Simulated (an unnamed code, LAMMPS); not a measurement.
# Free surface of ionic liquid triethylsulfonium formate with water at 340 K (81 atoms): cheaper and dearer calculations compared

One fixed geometry of free surface of ionic liquid triethylsulfonium formate with water at 340 K (81 atoms) is solved on a ladder of settings. A setting counts as converged where the r.m.s. difference of forces stays under 1 % of the r.m.s. force.

Calculated with the unnamed code; Kohn-Sham DFT, PBE+D4, PAW (set soft_2), plane waves.

### Step 1. Starting point

The cell holds 81 atoms: 21 C, 3 S, 50 H and 7 O. Its edges and angles: a = 8.574 Å, b = 8.574 Å, c = 21.346 Å, α = 90.0°, β = 90.0°, γ = 90.0°. 3 triethylsulfonium, 3 formate, 1 H2O placed at random, at 1.02 g/cm³, as a film with 10 Å of vacuum; overlaps pushed apart, then 10 ps at 390 K with MMFF94 bonds, angles, torsions, charges and radii (Halgren, J. Comput. Chem. 17, 490 (1996)) in harmonic and 12-6 forms; SPC/E water (Berendsen, Grigera and Straatsma, J. Phys. Chem. 91, 6269 (1987)); charges of ions scaled by 0.8. Snapshot after 30 ps at 340 K and fixed volume. Vacuum lies along c.

What the set-up can't give: The network of contacts between molecules at the start is that of the classical potential that made the cell, and needn't be the one that DFT or experiment would give. Beside vacuum, support functions can miss their usual error bounds without a warning. Sampling is at Γ alone, for a cell whose shortest periodic width is 9 Å.

### Step 2. Making the structure

A classical potential makes the cell.

This step: classical MD, MMFF94 bonds, angles, torsions, charges and radii (Halgren, J. Comput. Chem. 17, 490 (1996)) in harmonic and 12-6 forms; SPC/E water (Berendsen, Grigera and Straatsma, J. Phys. Chem. 91, 6269 (1987)); charges of ions scaled by 0.8 (LAMMPS 22 Jul 2025 - Update 4).

File in.lmp:

```
# free surface of ionic liquid triethylsulfonium formate with water
units real
atom_style full
boundary p p p
bond_style harmonic
angle_style harmonic
dihedral_style opls
improper_style harmonic
special_bonds lj 0 0 0.5 coul 0 0 0.75
read_data data.lmp
neigh_modify delay 0 every 1 check yes one 4000
comm_modify cutoff 12.0
timestep 0.5
thermo_style custom step time temp pe press density
thermo_modify norm yes
# push overlapping molecules apart
pair_style soft 2.6
pair_coeff * * 0.0
variable a equal ramp(1,60)
fix ad all adapt 1 pair soft a * * v_a
velocity all create 390 229674 mom yes dist gaussian
fix lim all nve/limit 0.03
fix lan all langevin 390 390 50 229675 zero yes
thermo 1000
run 3000 post no
unfix ad
pair_style lj/cut/coul/long 7.7
pair_modify mix arithmetic
pair_coeff 1 1 0.0678 3.3680   # C
pair_coeff 2 2 0.2681 3.6400   # S
pair_coeff 3 3 0.0216 2.5400   # H
pair_coeff 4 4 0.0763 3.0960   # O
pair_coeff 5 5 0.0678 3.4070   # C
pair_coeff 6 6 0.1553 3.1660   # O
# [... 20 lines left out ...]
compute msd all msd com yes
thermo 7500
fix md all nvt temp 340 340 100
run 30000 post no
print "== T340: mean square displacement over the hold $(c_msd[4]:%.2f) A^2"
unfix md
uncompute msd
write_dump all custom T340.dump id type xs ys zs modify sort id
```

The run is started by

```console
lmp -in in.lmp -log none -nocite
```

Numbers of over 12 decimals in the logs are rounded to 6 here.

The program printed:

```text
LAMMPS (22 Jul 2025 - Update 4)
Reading data file ...
  orthogonal box = (0 0 0) to (8.57364 8.57364 21.34624)
  81 atoms
  orthogonal box = (0 0 0) to (8.57364 8.57364 21.34624)
  74 bonds
  127 angles
  135 dihedrals
  3 impropers
WARNING: Bond/angle/dihedral extent > half of periodic box length
   Step          Time           Temp          PotEng         Press         Density
         0   0              390            0.065535309    2202.3775      0.54056942
      1000   500            385.91748      1.4659598      2726.1405      0.54056942
      2000   1000           388.65839      1.0310152      5788.8025      0.54056942
      3000   1500           364.93302      1.1950636      7691.3264      0.54056942
WARNING: Bond/angle/dihedral extent > half of periodic box length
PPPM initialization ...
WARNING: System is not charge neutral, net charge = 3e-05
[... 33 lines left out ...]
WARNING: Bond/angle/dihedral extent > half of periodic box length
   Step          Time           Temp          PotEng         Press         Density
[... 4 lines left out ...]
WARNING: Bond/angle/dihedral extent > half of periodic box length
WARNING: Bond/angle/dihedral extent > half of periodic box length
   Step          Time           Temp          PotEng         Press         Density
[... 2 lines left out ...]
     30000   29000          328.58844     -0.88529124    -2997.426       0.54056942
     37500   36500          316.68978     -0.83596031    -4037.4308      0.54056942
     45000   44000          407.65377     -0.96599822     3093.0607      0.54056942
     47000   46000          304.72719     -1.1929155      3744.894       0.54056942
WARNING: Bond/angle/dihedral extent > half of periodic box length
== T340: mean square displacement over the hold 93.11 A^2
```

The input also reads data.lmp (atoms, bonds and types; not printed here).

### Step 3. Plane-wave single point

This run is the reference for what follows, at a cutoff of 420 eV.

File input.yaml:

```yaml
crystal:
  lattice:
    - [8.57364, 0.0, 0.0]
    - [0.0, 8.57364, 0.0]
    - [0.0, 0.0, 21.34624]
  atoms:
    - { symbol: C, position: [0.24465, 0.91644, 0.47055] }
    - { symbol: C, position: [0.4065, 0.9758, 0.45604] }
    - { symbol: S, position: [0.46604, 0.91966, 0.37518] }
    - { symbol: C, position: [0.3961, 0.10878, 0.34509] }
    - { symbol: C, position: [0.45347, 0.1322, 0.27882] }
    - { symbol: C, position: [0.6612, 0.99063, 0.39042] }
    - { symbol: C, position: [0.75196, 0.90813, 0.43851] }
    - { symbol: H, position: [0.16381, 0.92401, 0.43075] }
    - { symbol: H, position: [0.25783, 0.79612, 0.48627] }
    - { symbol: H, position: [0.19237, 0.97134, 0.51174] }
    - { symbol: H, position: [0.42194, 0.09786, 0.46421] }
    - { symbol: H, position: [0.47622, 0.9206, 0.49118] }
    - { symbol: H, position: [0.45448, 0.20793, 0.3709] }
    - { symbol: H, position: [0.27132, 0.11187, 0.34363] }
    - { symbol: H, position: [0.42535, 0.0384, 0.24878] }
    - { symbol: H, position: [0.58058, 0.13089, 0.27522] }
    - { symbol: H, position: [0.42646, 0.23888, 0.25675] }
    - { symbol: H, position: [0.72883, 0.96848, 0.34915] }
    - { symbol: H, position: [0.67365, 0.1109, 0.39792] }
    - { symbol: H, position: [0.87501, 0.94379, 0.43161] }
    - { symbol: H, position: [0.73065, 0.78785, 0.43796] }
    - { symbol: H, position: [0.70645, 0.95515, 0.47937] }
    - { symbol: C, position: [0.94844, 0.42286, 0.4644] }
    - { symbol: C, position: [0.01439, 0.44936, 0.3971] }
    - { symbol: S, position: [0.90594, 0.6112, 0.35699] }
    - { symbol: C, position: [0.7424, 0.49522, 0.3346] }
    - { symbol: C, position: [0.64555, 0.59249, 0.29582] }
    - { symbol: C, position: [0.01569, 0.56757, 0.28353] }
    - { symbol: C, position: [0.18236, 0.63078, 0.29285] }
    - { symbol: H, position: [0.8262, 0.39902, 0.46114] }
    - { symbol: H, position: [0.97756, 0.52732, 0.49333] }
    - { symbol: H, position: [0.00783, 0.32545, 0.48976] }
    - { symbol: H, position: [0.01317, 0.34153, 0.37332] }
    - { symbol: H, position: [0.13507, 0.47126, 0.40494] }
    - { symbol: H, position: [0.77326, 0.3856, 0.30974] }
    - { symbol: H, position: [0.68349, 0.45489, 0.3741] }
    - { symbol: H, position: [0.53688, 0.5341, 0.2831] }
    - { symbol: H, position: [0.62439, 0.69772, 0.31863] }
    - { symbol: H, position: [0.70049, 0.62613, 0.25128] }
    - { symbol: H, position: [0.02738, 0.44322, 0.27706] }
    - { symbol: H, position: [0.95973, 0.62769, 0.24289] }
    - { symbol: H, position: [0.24583, 0.65028, 0.24742] }
    - { symbol: H, position: [0.18194, 0.739, 0.31899] }
    - { symbol: H, position: [0.25287, 0.55617, 0.32449] }
    - { symbol: C, position: [0.54957, 0.32835, 0.71863] }
    - { symbol: C, position: [0.43356, 0.22188, 0.69304] }
    - { symbol: S, position: [0.23636, 0.31201, 0.70854] }
    - { symbol: C, position: [0.24004, 0.44526, 0.64108] }
    - { symbol: C, position: [0.08239, 0.53298, 0.63986] }
    - { symbol: C, position: [0.12609, 0.1584, 0.66948] }
    - { symbol: C, position: [0.10135, 0.01679, 0.70824] }
    - { symbol: H, position: [0.52694, 0.34277, 0.76676] }
    - { symbol: H, position: [0.56192, 0.4443, 0.69518] }
    - { symbol: H, position: [0.6748, 0.2753, 0.7137] }
    - { symbol: H, position: [0.43486, 0.20619, 0.64344] }
    - { symbol: H, position: [0.42848, 0.09962, 0.71572] }
    - { symbol: H, position: [0.33489, 0.52776, 0.63966] }
    - { symbol: H, position: [0.23744, 0.37774, 0.59919] }
    - { symbol: H, position: [0.10824, 0.64832, 0.66209] }
    - { symbol: H, position: [0.06105, 0.56843, 0.59212] }
    - { symbol: H, position: [0.97915, 0.47843, 0.66035] }
    - { symbol: H, position: [0.17664, 0.12639, 0.62416] }
    - { symbol: H, position: [0.00083, 0.19676, 0.65987] }
    - { symbol: H, position: [0.03943, 0.03807, 0.75528] }
    - { symbol: H, position: [0.21591, 0.96667, 0.71862] }
    - { symbol: H, position: [0.03968, 0.92135, 0.68175] }
    - { symbol: O, position: [0.12188, 0.12488, 0.21224] }
    - { symbol: C, position: [0.03375, 0.03317, 0.23886] }
    - { symbol: O, position: [0.95126, 0.058, 0.28692] }
    - { symbol: H, position: [0.02038, 0.91432, 0.21248] }
    - { symbol: O, position: [0.64282, 0.88759, 0.59397] }
    - { symbol: C, position: [0.52341, 0.84109, 0.62274] }
    - { symbol: O, position: [0.38537, 0.88326, 0.6215] }
    - { symbol: H, position: [0.54332, 0.75135, 0.66099] }
    - { symbol: O, position: [0.40647, 0.37123, 0.45818] }
    - { symbol: C, position: [0.46763, 0.40486, 0.50984] }
    - { symbol: O, position: [0.56685, 0.33045, 0.54071] }
    - { symbol: H, position: [0.40643, 0.51036, 0.53101] }
    - { symbol: O, position: [0.81233, 0.15904, 0.56624] }
    - { symbol: H, position: [0.76819, 0.05204, 0.57201] }
    - { symbol: H, position: [0.72816, 0.2313, 0.55177] }
kpoints:
  mp_grid: { grid: [1, 1, 1] }
hamiltonian:
  xc: pbe
  dispersion: d4
scf:
  occupations: { method: fixed }
output:
  forces: true
  populations: true
  dos:
    method: { smearing: { sigma: 0.15 } }
    de: 0.1
    projected: { site_lists: { C: [C], H: [H], O: [O], S: [S] } }
  eigenvalues: true
  write_density: true
  write_potential: true
  volumetric_format: npy
```

The run is started by

```console
dft run input.yaml --threads 4 --pin off --max-ram 8192MiB --backend cpu --events-out ev --progress --plain --runs-dir out
```

The program printed:

```text
Engine: dft, x86_64-unknown-linux-gnu
Pseudopotentials: kind: paw
Pseudopotential: C, paw, valence charge 4, recommended cutoff 420 eV (normal), C.paw
Pseudopotential: S, paw, valence charge 6, recommended cutoff 420 eV (normal), S.paw
Pseudopotential: H, paw, valence charge 1, recommended cutoff 420 eV (normal), H.paw
Pseudopotential: O, paw, valence charge 6, recommended cutoff 420 eV (normal), O.paw
[... 5 lines on functional and potentials left out ...]
Crystal: 81 atoms, lattice volume = 1569.105 Å³
Basis set: ecut = 420 eV, 30647 PW (Γ), exchange–correlation on 120×120×288 points (8 copies of the dense FFT grid, shifted against one another)
Bands: 178, of which v1, the nominal top of the filled ones, is band 97 counted from 1 (96 counted from 0)
Symmetry: 1 space group operations
Space group: P1 (ITA 1), of the structure as read, at distance tolerance 1.2e-4 Å
k-points: 1
[... 9 lines on functional and potentials left out ...]
Initial density: superposition of atomic densities (neutral atoms: chi_scale 0, normalization atom), corrected by the library's trained network
Initial wavefunctions: pseudopotential atomic-orbital guess
Functional: x = pbe(κ = 0.804, μ = 0.219515), c = pbe(β = 0.066725)
SCF iter   1: F=—  HF=-12746.654199 eV  |F-HF|=—  |Δ(HF+E_count)|=         —  Δρ=5.64e-3  dr2=1.20e0  ethr=1.77e-3  ⟨swp⟩=4.0  Hψ=652  notcnv=0  defer=79
preconditioner: auto → Resta (q_TF=auto, 1.926 Å⁻¹)  ε∞=1.9  [insulator: Δε(μ)=2.790 eV  Ē_g=13.503 eV  n_scr=200 (ndim 8)  ℏωp=12.6 eV  f_vac=0.506  ε∞_Penn≈1.9  vacuum switching on, ρ_ref=1.3e-2 e/Å³]
SCF iter   2: F=—  HF=-12746.260314 eV  |F-HF|=—  |Δ(HF+E_count)|=   3.94e-1  Δρ=3.55e-3  dr2=1.93e-1  ethr=6.21e-4  ⟨swp⟩=2.0  Hψ=303  notcnv=0  defer=79
SCF iter   3: F=—  HF=-12746.216017 eV  |F-HF|=—  |Δ(HF+E_count)|=   4.43e-2  Δρ=1.57e-3  dr2=5.50e-2  ethr=9.96e-5  ⟨swp⟩=2.0  Hψ=303  notcnv=0  defer=79
SCF iter   4: F=—  HF=-12746.206547 eV  |F-HF|=—  |Δ(HF+E_count)|=   9.47e-3  Δρ=9.63e-4  dr2=1.42e-2  ethr=2.84e-5  ⟨swp⟩=3.0  Hψ=202  notcnv=0  defer=79
SCF iter   5: F=—  HF=-12746.204734 eV  |F-HF|=—  |Δ(HF+E_count)|=   1.81e-3  Δρ=3.69e-4  dr2=1.77e-3  ethr=7.34e-6  ⟨swp⟩=3.0  Hψ=304  notcnv=0  defer=79
SCF iter   6: F=—  HF=-12746.204595 eV  |F-HF|=—  |Δ(HF+E_count)|=   1.38e-4  Δρ=1.08e-4  dr2=1.16e-4  ethr=9.10e-7  ⟨swp⟩=3.0  Hψ=200  notcnv=0  defer=75
SCF iter   7: F=—  HF=-12746.204655 eV  |F-HF|=—  |Δ(HF+E_count)|=   5.94e-5  Δρ=4.08e-5  dr2=2.24e-5  ethr=6.00e-8  ⟨swp⟩=2.0  Hψ=192  notcnv=0  defer=75
SCF iter   8: F=—  HF=-12746.204985 eV  |F-HF|=—  |Δ(HF+E_count)|=   3.30e-4  Δρ=1.70e-5  dr2=3.55e-6  ethr=1.15e-8  ⟨swp⟩=2.0  Hψ=199  notcnv=0  defer=75
SCF iter   9: F=—  HF=-12746.204986 eV  |F-HF|=—  |Δ(HF+E_count)|=   7.11e-7  Δρ=5.41e-6  dr2=3.08e-7  ethr=1.83e-9  ⟨swp⟩=2.0  Hψ=199  notcnv=0  defer=75
SCF iter  10: F=-12746.204986 eV  HF=-12746.204986 eV  |F-HF|=2.58e-8  |Δ(HF+E_count)|=   2.38e-7  Δρ=1.69e-6  dr2=2.87e-8  ethr=5.15e-11  ⟨swp⟩=24.0  Hψ=1877  notcnv=0
SCF 1 converged in 10 iterations: F = -12746.204986 eV  dr2 = 2.87e-8
  greatest PAW one-centre occupation: 0.875 electrons in one spin orbital (limit 2), on the O atom at site 66 (counted from 0), in its partial waves of l = 0
WARN: The output density's exchange-correlation potential varies sharply where the density is thin. Do not read a vacuum level from v_tot or v_xc, or from such a field of the output density. On a cell that repeats whose density bears no net charge and no dipole along the vacuum's axis use v_es (v_loc + v_h of the components); [...]
SCF converged after 10 iterations
Free energy (F): -12746.204986 eV
Harris-Foulkes:  -12746.204986 eV  (|F-HF|=2.58e-8)
Internal energy: -12746.204986 eV  (E = F + TS)
E sigma→0 (E₀):  -12746.204986 eV
Fermi energy:    -1.812147 eV
--- Per-component energies (eV) ---
  E_band       = -1899.410666
  E_kinetic    = 4156.702507
  E_local      = -46788.931271  (includes V_loc(G=0)·N_el)
  E_nonlocal   = 1080.721363
  E_hartree    = 21422.186574
  E_xc         = -2264.014683
  E_vxc        = -2745.593021  (∫ρ·V_xc dr)
  E_paw        = -5024.903349  (= ΣΔE_a)
  E_vpaw       = -446.632881  (= ΣTr[D̂ρ^β])
  E_aug_tail   = -0.050868  (compensation charges beyond the density's cutoff)
  E_ewald      = 14675.270023
  E_disp       = -3.185282  (pairwise vdW)
  E_smearing   = -0.000000  (= −TS)
  E_closure    = 0.000000  (closes the sum)
  Σ components = -12746.204986   (vs F -12746.204986, Δ=0.00e0)
--- Forces (eV/Å), atoms counted from 1 ---
  atom   1  C     -0.39327682    -0.40862394     0.00635225
  atom   2  C     -1.36900092    -1.29167776     0.55965409
  atom   3  S      0.10577255     2.81036171     2.20684372
  atom   4  C      1.45484090     1.29141026    -1.46240302
  atom   5  C      1.73507515    -1.06500289     0.21140743
  atom   6  C      1.23772933    -1.66013673    -2.31866967
  atom   7  C      0.49921192     0.92157379    -0.08923967
  atom   8  H     -0.18103946     0.04422944     0.05090974
  atom   9  H     -0.27501271    -0.44732740    -0.28825665
  atom  10  H      0.07784735     0.46838702    -0.07399578
  atom  11  H      0.15926791     1.18063382    -0.62609788
  atom  12  H      1.14327592    -0.61824049     0.26199939
  atom  13  H     -1.01479077    -1.09382478     0.56610840
  atom  14  H     -0.94299716    -0.12954911     0.52520284
[...]
atom  80  H     -0.27324559     1.03704866     0.00101152
  atom  81  H      0.11903269    -0.87211964     0.35866112
  max |Σ_I F_I| component: 1.03e-4 eV/Å
--- Band table (eV) ---
  k-point 0: bands = ["-22.6262", "-22.1641", "-22.1333", "-20.5407", [... 162 levels ...], "6.4366", "6.4753", "6.5508", "6.6145", "6.6587", "6.7424", "6.7947", "6.8122", "6.9458", "6.9799", "7.0538", "7.1545"]
--- Löwdin populations: 81 sites ---
  site symbol       q [e]
     0      C      4.4583
     1      C      4.3441
     2      S      5.2625
[...]
80      H      0.6196
  spilling = 0.014864 (of n_electrons = 194.000000)
```

The job ended after 9.2 s (4 threads of Intel Xeon Platinum 8488C (Sapphire Rapids), shared host; peak memory 1.4 GiB; 33 s of CPU time).

The program notes that the exchange-correlation potential is rough where the density is thin.

Read from the output:

| Item | Value |
| --- | --- |
| free energy | -12746.2050 eV |
| free energy per atom | -157.3606 eV/atom |
| SCF cycles | 10 |
| r.m.s. force component | 0.9481 eV/Å |
| longest force | 3.666 eV/Å |
| Fermi energy | -1.812 eV |
| gap (highest filled to lowest empty level) | 1.733 eV |
| spilling of the projection | 0.01486 |

The r.m.s. force component of 0.95 eV/Å sets the scale for the differences below.

### Step 4. Cutoff 300 eV

A lower cutoff means fewer plane waves; the question is what that does to the forces. It goes from 420 to 300 eV.

input.yaml, the sections that differ from step 3:

```yaml
output:
  forces: true
  populations: true
  dos:
    method: { smearing: { sigma: 0.1 } }
    de: 0.1
    projected: { site_lists: { C: [C], H: [H], O: [O], S: [S] } }
  eigenvalues: true
basis:
  ecutwfc: "300 eV"
# crystal, kpoints, hamiltonian, scf: as in step 3
```

The program printed:

```text
Warning: basis.ecutwfc = 300 eV is below the records' recommended 420 eV, and the density's cutoff is lower with it unless basis.ecutrho_ratio is high enough to keep the records' density cutoff: compare with a run at a higher cutoff
[...]
Crystal: 81 atoms, lattice volume = 1569.105 Å³
Basis set: ecut = 300 eV, 18549 PW (Γ), exchange–correlation on 100×100×250 points (8 copies of the dense FFT grid, shifted against one another)
Bands: 178, of which v1, the nominal top of the filled ones, is band 97 counted from 1 (96 counted from 0)
Symmetry: 1 space group operations
[...]
k-points: 1
[...]
SCF iter   1: F=—  HF=-12738.777064 eV  |F-HF|=—  |Δ(HF+E_count)|=         —  Δρ=7.62e-3  dr2=1.12e0  ethr=1.77e-3  ⟨swp⟩=4.0  Hψ=652  notcnv=0  defer=77
[...]
SCF iter  10: F=-12738.439346 eV  HF=-12738.439346 eV  |F-HF|=3.88e-8  |Δ(HF+E_count)|=   1.77e-7  Δρ=1.66e-6  dr2=2.51e-8  ethr=5.15e-11  ⟨swp⟩=18.0  Hψ=1409  notcnv=0
SCF 1 converged in 10 iterations: F = -12738.439346 eV  dr2 = 2.51e-8
[...]
SCF converged after 10 iterations
Free energy (F): -12738.439346 eV
[...]
Internal energy: -12738.439346 eV  (E = F + TS)
E sigma→0 (E₀):  -12738.439346 eV
Fermi energy:    -1.811225 eV
[...]
--- Forces (eV/Å), atoms counted from 1 ---
  atom   1  C     -0.36100277    -0.38399256    -0.01698270
  atom   2  C     -1.36592308    -1.30040885     0.45454240
  atom   3  S      0.10978370     2.82466434     2.20877183
  atom   4  C      1.48775764     1.19268098    -1.43559591
  atom   5  C      1.68713187    -1.06888738     0.24552097
  atom   6  C      1.10780295    -1.65541599    -2.34246385
  atom   7  C      0.49067063     0.88138733    -0.03800850
  atom   8  H     -0.25424191     0.05051776    -0.03651153
  atom   9  H     -0.26791759    -0.55792521    -0.24920357
  atom  10  H      0.03655731     0.51349498     0.01344398
  atom  11  H      0.17437774     1.28200257    -0.61594713
  atom  12  H      1.20144985    -0.66052178     0.32540866
  atom  13  H     -0.95480421    -1.00278583     0.63671726
  atom  14  H     -1.05379602    -0.13271240     0.52316410
[...]
atom  80  H     -0.26409071     1.06343630    -0.00580123
  atom  81  H      0.11263258    -0.87661182     0.35920617
  max |Σ_I F_I| component: 1.12e-4 eV/Å
--- Band table (eV) ---
[...]
--- Löwdin populations: 81 sites ---
  site symbol       q [e]
     0      C      4.4605
     1      C      4.3454
     2      S      5.2623
[...]
80      H      0.6149
  spilling = 0.014742 (of n_electrons = 194.000000)
```

Run time: 5.7 s. Hardware: 4 threads; peak memory 0.95 GiB; 20 s of CPU time.

The program notes that the cutoff lies under the one recommended for these potentials.

Forces differ from the reference by 73 meV/Å r.m.s., 7.7 % of their size, far over a tolerance of 1 %; the energy by +96 meV/atom and the gap by +0.0056 eV. The setting is coarser than the default on purpose.

[end of part 1 of 4]

[Logs are printed without paths, hosts, clocks, repeated set-up lines and the standing remarks that a program may print on its own settings, such as how far it seeks lower states.]

[Hosts, paths, dates, database ids (printed as entryN), source tags and the programs' standing remarks are cut or masked in the printed files.]

[The MMFF94 radii named for the starting cell were scaled by 0.96; in molecules described by MMFF94, hydrogen bound to N, O or S took a small fixed 12-6 site in their place.]
